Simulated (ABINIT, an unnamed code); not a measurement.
**How the form of the self-energy moves the gap of K2NaAlH6 (Fm-3m)**

Wanted: the gap of K2NaAlH6 (Fm-3m) under several approximations, with cost.

Main program and level: ABINIT 10.8.3; LDA and many-body steps on it, plane waves.

## 1. Starting point

Symmetry: Fm-3m, No. 225, cubic system. The conventional cell has a = 8.028 Å, b = 8.028 Å, c = 8.028 Å, α = 90.00°, β = 90.00°, γ = 90.00°. Nearest to K lie 12 H at 2.85 Å. Nearest to Na lie 6 H at 2.25 Å. Nearest to Al lie 6 H at 1.76 Å. Nearest to H lie 1 Al at 1.76 Å and 1 Na at 2.25 Å and 4 H at 2.49 Å and 4 K at 2.85 Å. Farther neighbours are not listed.

The cell and positions are those that the Materials Project relaxed with its own functionals (PBE, PBE+U or r2SCAN), kept fixed.

## 2. Empty states on the mesh, 2×2×2 mesh, 250 bands

This step: ABINIT 10.8.3; DFT, LDA, plane waves, norm-conserving pseudopotentials.

The sums over transitions need many empty states on a uniform mesh; this step solves for them.

Input file run.abi:

```
acell 3*1.0 Angstrom
rprim 
  0.000000000000 4.014033150000 4.014033150000
  4.014033150000 0.000000000000 4.014033150000
  4.014033150000 4.014033150000 0.000000000000
ntypat 4
znucl 19 11 13 1
natom 10
typat 1 1 2 3 4 4 4 4 4 4
xred 
  0.250000000000 0.250000000000 0.250000000000
  0.750000000000 0.750000000000 0.750000000000
  0.500000000000 0.500000000000 0.500000000000
  0.000000000000 0.000000000000 0.000000000000
  0.219525020000 0.780474980000 0.219525020000
  0.219525020000 0.780474980000 0.780474980000
  0.780474980000 0.219525020000 0.780474980000
  0.780474980000 0.219525020000 0.219525020000
  0.780474980000 0.780474980000 0.219525020000
  0.219525020000 0.219525020000 0.780474980000
pp_dirpath "pseudos"
pseudos "K.upf, Na.upf, Al.upf, H.upf"
ecut 38
ngkpt 2 2 2
nshiftk 1
shiftk 0 0 0
kptopt 1
chksymbreak 0
iscf -2
irdden 1
istwfk *1
nband 250
nbdbuf 22
tolwfr 1e-09
nstep 60
prtvol 0
indata_prefix "in"
outdata_prefix "out"
tmpdata_prefix "tmp"
```

The run is started by

```sh
> OMP_NUM_THREADS=1 mpirun -n 4 abinit run.abi > log
```

Numbers of over 12 decimals in the logs are rounded to 6 here.

The log of the run:

```text
.Version 10.8.3 of ABINIT. v10.8.2 released Aug 2026.

 Symmetries : space group Fm -3 m (#225); Bravais cF (face-center cubic)
[... echo of the input left out ...]
== DATASET  1 ==================================================================
-   mpi_nproc: 4, omp_nthreads: 1 (-1 if OMP is not activated)
-    --> not optimal distribution: autoparal keyword recommended in input file <--

--- !DatasetInfo
iteration_state: {dtset: 1, }
dimensions: {natom: 10, nkpt: 3, mband: 250, nsppol: 1, nspinor: 1, nspden: 1, mpw: 9841, }
cutoff_energies: {ecut:  38.0, pawecutdg:  -1.0, }
[...]
2.81201    2.81201    2.82354    2.82354    2.84564    2.84564    2.84564    2.84590
   2.84590    2.85235    2.85235    2.85235    2.88862    2.88870    2.88893    2.88907
   2.88935    2.89324
 prteigrs : prtvol=0 or 1, do not print more k-points.

== END DATASET(S) ==============================================================
================================================================================

 -outvars: echo values of variables after computation  --------
            nband         250
             nkpt           3
          spgroup         225
 [... the other variables as echoed above ...]

 Calculation completed.
```

Elapsed: 2 min, on 4 MPI ranks of Arm Neoverse V2, shared host; peak memory 0.5 GiB; 7.9 min of CPU time.

Numbers from this step:

| Item | Value |
| --- | --- |
| gap | 2.023 eV |
| k of the valence top | 0.5, 0.5, 0 |
| k of the conduction bottom | 0, 0, 0 |
| least direct gap | 2.510 eV |
| k points computed | 3 |
| lowest point of the top converged band, above the valence top | 72.1956 eV |

On this mesh the gap is 2.023 eV.

The density comes from a self-consistent run that is not shown.

## 3. Screening, 2×2×2 mesh, 103 bands, screening to 114.3 eV

The RPA dielectric matrix is built and inverted for each q.

This step: RPA screening on LDA, plane waves, norm-conserving pseudopotentials.

Edit run.abi of step 2 so:

```diff
@@ -28,10 +28,11 @@
 chksymbreak 0
-iscf -2
-irdden 1
 istwfk *1
-nband 250
-nbdbuf 22
-tolwfr 1e-09
-nstep 60
-prtvol 0
+occopt 1
+irdwfk 1
+optdriver 3
+nband 103
+ecuteps 4.2
+inclvkb 2
+awtr 1
+symchi 1
 indata_prefix "in"
```

The log of the run:

```text
.Version 10.8.3 of ABINIT. v10.8.2 released Aug 2026.

 Symmetries : space group Fm -3 m (#225); Bravais cF (face-center cubic)
[... echo of the input left out ...]
== DATASET  1 ==================================================================
-   mpi_nproc: 4, omp_nthreads: 1 (-1 if OMP is not activated)

--- !DatasetInfo
iteration_state: {dtset: 1, }
dimensions: {natom: 10, nkpt: 3, mband: 103, nsppol: 1, nspinor: 1, nspden: 1, mpw: 9841, }
cutoff_energies: {ecut:  38.0, pawecutdg:  -1.0, }
electrons: {nelect:   3.60000000E+01, charge:   0.00000000E+00, occopt:   1.00000000E+00, tsmear:   1.00000000E-02, }

 SCREENING: Calculation of the susceptibility and dielectric matrices

 Based on a program developped by R.W. Godby, V. Olevano, G. Onida, and L. Reining.
 Incorporated in ABINIT by V. Olevano, G.-M. Rignanese, and M. Torrent.
.Using double precision arithmetic ; gwpc =  8

[... cell and pseudopotentials left out ...]
--------------------------------------------------------------------------------

 ==== K-mesh for the wavefunctions ====
 Number of points in the irreducible wedge :     3
[... list of points left out ...]
 Together with 48 symmetry operations and time-reversal symmetry
 yields     8 points in the full Brillouin Zone.

 ==== Q-mesh for the screening function ====
 Number of points in the irreducible wedge :     3
[... list of points left out ...]
 Together with 48 symmetry operations and time-reversal symmetry
 yields     8 points in the full Brillouin Zone.

 setmesh: FFT mesh size selected  =    40x   40x   40
          total number of points  =        64000

 vcoul_init : cutoff-mode = AUXILIARY_FUNCTION
 q-points for optical limit:   1
     1)      0.000010    0.000020    0.000030

- screening: taking advantage of time-reversal symmetry
- Maximum band index for partially occupied states nbvw = 18
- Remaining bands to be divided among processors   nbcw = 85
- Number of bands treated by each node ~21

 Number of electrons calculated from density =   36.0000; Expected =   36.0000
 average of density, n =  0.041241
 r_s =    1.7955
 omega_plasma =   19.5894 [eV]

 calculating chi0 at frequencies [eV] :
  1    0.000000E+00    0.000000E+00
  2    0.000000E+00    1.958944E+01

--------------------------------------------------------------------------------
  q-point number  1        q = ( 0.000000, 0.000000, 0.000000) [r.l.u.]
--------------------------------------------------------------------------------
[... chi0 elements left out ...]
 For q-point:  0.000010 0.000020 0.000030
  dielectric constant =   3.7718
  dielectric constant without local fields =   4.3133

  Average fulfillment of the sum rule on Im[epsilon] for q-point    1 :     53.10  [%]
[... wings left out ...]
  q-point number  2        q = ( 0.500000, 0.000000, 0.000000) [r.l.u.]
--------------------------------------------------------------------------------
[... chi0 elements left out ...]
  Average fulfillment of the sum rule on Im[epsilon] for q-point    2 :     58.44  [%]

 [... 1 further q-points ...]
```

It took 14 s on 4 MPI ranks; peak memory 1.4 GiB.

Numbers from this step:

```
ε∞ with local fields, on this mesh, along the program's q direction : 3.772
the same without local fields                                       : 4.313
plasma frequency                                                    : 19.59 eV
plane waves in the screening matrix                                 : 339
```

Local fields lower ε∞ by 13 %. On a Γ-centred mesh this coarse the value itself is usually too large, while a short band sum pulls it down.

## 4. G0W0, Godby-Needs plasmon pole

The self-energy is evaluated for the states that the input lists, and the levels follow from it, in one-shot runs by the linearised quasiparticle equation.

This step: G0W0 on LDA, plane waves, norm-conserving pseudopotentials.

Edit run.abi of step 3 so:

```diff
@@ -31,8 +31,17 @@
 irdwfk 1
-optdriver 3
+optdriver 4
 nband 103
+gwcalctyp 0
+ecutsigx 38
+symsigma 1
+nkptgw 2
+kptgw 
+  0.5000000000 0.5000000000 0.0000000000
+  0.0000000000 0.0000000000 0.0000000000
+bdgw 
+  17 21
+  17 22
 ecuteps 4.2
-inclvkb 2
-awtr 1
-symchi 1
+irdscr 1
+ppmodel 1
 indata_prefix "in"
```

The log of the run:

```text
.Version 10.8.3 of ABINIT. v10.8.2 released Aug 2026.

 Symmetries : space group Fm -3 m (#225); Bravais cF (face-center cubic)
[... echo of the input left out ...]
== DATASET  1 ==================================================================
-   mpi_nproc: 4, omp_nthreads: 1 (-1 if OMP is not activated)

--- !DatasetInfo
iteration_state: {dtset: 1, }
dimensions: {natom: 10, nkpt: 3, mband: 103, nsppol: 1, nspinor: 1, nspden: 1, mpw: 9841, }
cutoff_energies: {ecut:  38.0, pawecutdg:  -1.0, }
electrons: {nelect:   3.60000000E+01, charge:   0.00000000E+00, occopt:   1.00000000E+00, tsmear:   1.00000000E-02, }

 SIGMA: Calculation of the GW corrections

 Based on a program developped by R.W. Godby, V. Olevano, G. Onida, and L. Reining.
 Incorporated in ABINIT by V. Olevano, G.-M. Rignanese, and M. Torrent.
.Using double precision arithmetic ; gwpc =  8

[... cell and pseudopotentials left out ...]
--------------------------------------------------------------------------------

 ==== K-mesh for the wavefunctions ====
 Number of points in the irreducible wedge :     3
[... list of points left out ...]
 Together with 48 symmetry operations and time-reversal symmetry
 yields     8 points in the full Brillouin Zone.

 ==== Q-mesh for screening function ====
 Number of points in the irreducible wedge :     3
[... list of points left out ...]
 Together with 48 symmetry operations and time-reversal symmetry
 yields     8 points in the full Brillouin Zone.

 vcoul_init : cutoff-mode = AUXILIARY_FUNCTION
 q-points for optical limit:   1
     1)      0.000010    0.000020    0.000030
 setmesh: FFT mesh size selected  =    60x   60x   60
          total number of points  =       216000

 Number of electrons calculated from density =   36.0000; Expected =   36.0000
 average of density, n =  0.041241
 r_s =    1.7955
 omega_plasma =   19.5894 [eV]

 === KS Band Gaps ===
  >>>> For spin  1
   Minimum direct gap =   2.5103 [eV], located at k-point      :   0.0000  0.0000  0.0000
   Fundamental gap    =   2.0231 [eV], Top of valence bands at :   0.5000  0.5000  0.0000
                                       Bottom of conduction at :   0.0000  0.0000  0.0000
 SIGMA fundamental parameters:
 PLASMON POLE MODEL  1
 number of plane-waves for SigmaX                 9841
 number of plane-waves for SigmaC and W            339
 number of plane-waves for wavefunctions          9841
 number of bands                                   103
 number of independent spin polarizations            1
 number of spinorial components                      1
 number of k-points in IBZ                           3
 number of q-points in IBZ                           3
 number of symmetry operations                      48
 number of k-points in BZ                            8
 number of q-points in BZ                            8
 number of frequencies for dSigma/dE                 9
 frequency step for dSigma/dE [eV]                0.25
 number of omega for Sigma on real axis              0
 max omega for Sigma on real axis  [eV]           0.00
 zcut for avoiding poles [eV]                     0.10

 EPSILON^-1 parameters (SCR file):
 dimension of the eps^-1 matrix on file            339
 dimension of the eps^-1 matrix used               339
 number of plane-waves for wavefunctions          9841
 number of bands                                   103
 number of q-points in IBZ                           3
 number of frequencies                               2
 number of real frequencies                          1
 number of imag frequencies                          1

 matrix elements of self-energy operator (all in [eV])

 Perturbative Calculation

--- !SelfEnergy_ee
iteration_state: {dtset: 1, }
kpoint     : [   0.500,    0.500,    0.000, ]
spin       : 1
KS_gap     :    3.228
QP_gap     :    5.541
Delta_QP_KS:    2.313
data: !SigmaeeData |
     Band     E0 <VxcDFT>   SigX SigC(E0)      Z dSigC/dE  Sig(E)    E-E0       E
       17  -0.040 -10.253 -13.342   1.935   0.801  -0.248 -11.178  -0.925  -0.965
       18   1.874 -11.170 -14.166   1.875   0.800  -0.250 -12.067  -0.897   0.978
       19   5.103  -8.263  -3.503  -3.070   0.838  -0.194  -6.846   1.416   6.519
       20   7.206  -9.407  -4.181  -3.184   0.829  -0.206  -7.714   1.693   8.898
       21   7.206  -9.407  -4.181  -3.184   0.829  -0.206  -7.714   1.693   8.898

--- !SelfEnergy_ee
iteration_state: {dtset: 1, }
kpoint     : [   0.000,    0.000,    0.000, ]
spin       : 1
KS_gap     :    2.510
QP_gap     :    4.627
Delta_QP_KS:    2.117
data: !SigmaeeData |
     Band     E0 <VxcDFT>   SigX SigC(E0)      Z dSigC/dE  Sig(E)    E-E0       E
       17   1.387 -10.771 -13.695   1.853   0.801  -0.248 -11.628  -0.858   0.529
       18   1.387 -10.771 -13.695   1.853   0.801  -0.248 -11.628  -0.858   0.529
       19   3.897  -8.623  -4.189  -2.921   0.832  -0.202  -7.364   1.260   5.157
       20   7.209  -8.631  -3.820  -3.238   0.830  -0.205  -7.325   1.306   8.515
       21   7.209  -8.631  -3.820  -3.238   0.830  -0.205  -7.325   1.306   8.515
       22   7.209  -8.631  -3.820  -3.238   0.830  -0.205  -7.325   1.306   8.515

== END DATASET(S) ==============================================================
================================================================================

 -outvars: echo values of variables after computation  --------
           etotal      0.0000000000E+00
            nband         103
             nkpt           3
          spgroup         225
 [... the other variables as echoed above ...]

 Calculation completed.
```

Elapsed: 8.7 s, on 4 MPI ranks; peak memory 1 GiB; 34 s of CPU time.

This step gave:

- G0W0 gap on the points computed: 4.179 eV
- starting gap on the mesh: 2.023 eV
- k of the valence top: 0.5, 0.5, 0
- k of the conduction bottom: 0, 0, 0
- Z at the valence top: 0.8
- Z at the conduction bottom: 0.832
- least direct G0W0 gap on the computed points: 4.628 eV

The gap on the mesh goes from 2.02 eV to 4.18 eV, a correction of +2.16 eV.

## 5. G0W0, Engel-Farid plasmon pole

Edit run.abi of step 4 so:

```diff
@@ -45,3 +45,3 @@
 irdscr 1
-ppmodel 1
+ppmodel 4
 indata_prefix "in"
```

The log of the run:

```text
.Version 10.8.3 of ABINIT. v10.8.2 released Aug 2026.

 Symmetries : space group Fm -3 m (#225); Bravais cF (face-center cubic)
[... echo of the input left out ...]
== DATASET  1 ==================================================================
-   mpi_nproc: 4, omp_nthreads: 1 (-1 if OMP is not activated)

--- !DatasetInfo
iteration_state: {dtset: 1, }
dimensions: {natom: 10, nkpt: 3, mband: 103, nsppol: 1, nspinor: 1, nspden: 1, mpw: 9841, }
cutoff_energies: {ecut:  38.0, pawecutdg:  -1.0, }
electrons: {nelect:   3.60000000E+01, charge:   0.00000000E+00, occopt:   1.00000000E+00, tsmear:   1.00000000E-02, }

 SIGMA: Calculation of the GW corrections

 Based on a program developped by R.W. Godby, V. Olevano, G. Onida, and L. Reining.
 Incorporated in ABINIT by V. Olevano, G.-M. Rignanese, and M. Torrent.
.Using double precision arithmetic ; gwpc =  8

[... cell and pseudopotentials left out ...]
--------------------------------------------------------------------------------

 ==== K-mesh for the wavefunctions ====
 Number of points in the irreducible wedge :     3
[... list of points left out ...]
 Together with 48 symmetry operations and time-reversal symmetry
 yields     8 points in the full Brillouin Zone.

 ==== Q-mesh for screening function ====
 Number of points in the irreducible wedge :     3
[... list of points left out ...]
 Together with 48 symmetry operations and time-reversal symmetry
 yields     8 points in the full Brillouin Zone.

 vcoul_init : cutoff-mode = AUXILIARY_FUNCTION
 q-points for optical limit:   1
     1)      0.000010    0.000020    0.000030
 setmesh: FFT mesh size selected  =    60x   60x   60
          total number of points  =       216000

 Number of electrons calculated from density =   36.0000; Expected =   36.0000
[...]
number of omega for Sigma on real axis              0
 max omega for Sigma on real axis  [eV]           0.00
 zcut for avoiding poles [eV]                     0.10

 EPSILON^-1 parameters (SCR file):
 dimension of the eps^-1 matrix on file            339
 dimension of the eps^-1 matrix used               339
 number of plane-waves for wavefunctions          9841
 number of bands                                   103
 number of q-points in IBZ                           3
 number of frequencies                               2
 number of real frequencies                          1
 number of imag frequencies                          1

 matrix elements of self-energy operator (all in [eV])

 Perturbative Calculation

--- !SelfEnergy_ee
iteration_state: {dtset: 1, }
kpoint     : [   0.500,    0.500,    0.000, ]
spin       : 1
KS_gap     :    3.228
QP_gap     :    5.524
Delta_QP_KS:    2.296
data: !SigmaeeData |
     Band     E0 <VxcDFT>   SigX SigC(E0)      Z dSigC/dE  Sig(E)    E-E0       E
       17  -0.040 -10.253 -13.342   1.856   0.805  -0.242 -11.246  -0.993  -1.033
       18   1.874 -11.170 -14.166   1.815   0.806  -0.240 -12.123  -0.952   0.922
       19   5.103  -8.263  -3.503  -3.175   0.848  -0.180  -6.919   1.344   6.446
[...]
--- !SelfEnergy_ee
iteration_state: {dtset: 1, }
kpoint     : [   0.000,    0.000,    0.000, ]
spin       : 1
KS_gap     :    2.510
QP_gap     :    4.633
Delta_QP_KS:    2.123
data: !SigmaeeData |
     Band     E0 <VxcDFT>   SigX SigC(E0)      Z dSigC/dE  Sig(E)    E-E0       E
[...]
21   7.209  -8.631  -3.820  -3.303   0.841  -0.189  -7.363   1.268   8.478
       22   7.209  -8.631  -3.820  -3.303   0.841  -0.189  -7.363   1.268   8.478

== END DATASET(S) ==============================================================
================================================================================

 -outvars: echo values of variables after computation  --------
           etotal      0.0000000000E+00
            nband         103
             nkpt           3
          spgroup         225
 [... the other variables as echoed above ...]

 Calculation completed.
```

Elapsed: 6.8 s, on 4 MPI ranks; peak memory 1.1 GiB; 27 s of CPU time.

This step gave:

| Item | Value |
| --- | --- |
| G0W0 gap on the points computed | 4.176 eV |
| starting gap on the mesh | 2.023 eV |
| k of the valence top | 0.5, 0.5, 0 |
| k of the conduction bottom | 0, 0, 0 |
| Z at the valence top | 0.806 |
| Z at the conduction bottom | 0.84 |
| least direct G0W0 gap on the computed points | 4.634 eV |

Against G0W0 in ABINIT (2×2×2 mesh, 103 bands, screening to 114.3 eV, Godby-Needs plasmon pole), the gap moves by −0.003 eV.

## 6. G0W0, von der Linden-Horsch plasmon pole

Edit run.abi of step 5 so:

```diff
@@ -45,3 +45,3 @@
 irdscr 1
-ppmodel 4
+ppmodel 3
 indata_prefix "in"
```

The log of the run:

```text
.Version 10.8.3 of ABINIT. v10.8.2 released Aug 2026.

 Symmetries : space group Fm -3 m (#225); Bravais cF (face-center cubic)
[... echo of the input left out ...]
== DATASET  1 ==================================================================
-   mpi_nproc: 4, omp_nthreads: 1 (-1 if OMP is not activated)

--- !DatasetInfo
iteration_state: {dtset: 1, }
dimensions: {natom: 10, nkpt: 3, mband: 103, nsppol: 1, nspinor: 1, nspden: 1, mpw: 9841, }
cutoff_energies: {ecut:  38.0, pawecutdg:  -1.0, }
[...]
Band     E0 <VxcDFT>   SigX SigC(E0)      Z dSigC/dE  Sig(E)    E-E0       E
[...]
21   7.209  -8.631  -3.820  -3.448   0.884  -0.132  -7.427   1.204   8.414
       22   7.209  -8.631  -3.820  -3.448   0.884  -0.132  -7.427   1.204   8.414

== END DATASET(S) ==============================================================
================================================================================

 -outvars: echo values of variables after computation  --------
           etotal      0.0000000000E+00
            nband         103
             nkpt           3
          spgroup         225
 [... the other variables as echoed above ...]

 Calculation completed.
```

It took 6.2 s on 4 MPI ranks; peak memory 1 GiB.

Numbers from this step:

```
G0W0 gap on the points computed              : 4.289 eV
starting gap on the mesh                     : 2.023 eV
k of the valence top                         : 0.5, 0.5, 0
k of the conduction bottom                   : 0, 0, 0
least direct G0W0 gap on the computed points : 4.761 eV
```

Against G0W0 in ABINIT (2×2×2 mesh, 103 bands, screening to 114.3 eV, Godby-Needs plasmon pole), the gap moves by +0.110 eV.

(Part 1 of 2 ends here.)

[Paths, hosts, dates, memory and timing lines, banners, echoed tables and standing remarks are left out of the program output.]

[Logs are printed without paths, hosts, clocks, repeated set-up lines and the standing remarks that a program may print on its own settings, such as how far it seeks lower states.]

[Runs of the session that timed out or met a known fault of the program may be left out.]

[Hosts, paths, dates, database ids (printed as entryN), source tags and the programs' standing remarks are cut or masked in the printed files.]

[G0W0 gaps are taken among the corrected bands and points alone; a level outside them can change the order at an edge.]

[Where the unnamed code stands beside ABINIT at settings called matched, ABINIT's density can come from a denser mesh and the files from another edition; pairs whose starting gaps differed by over 0.03 eV were left out, so agreement reads better than it is.]
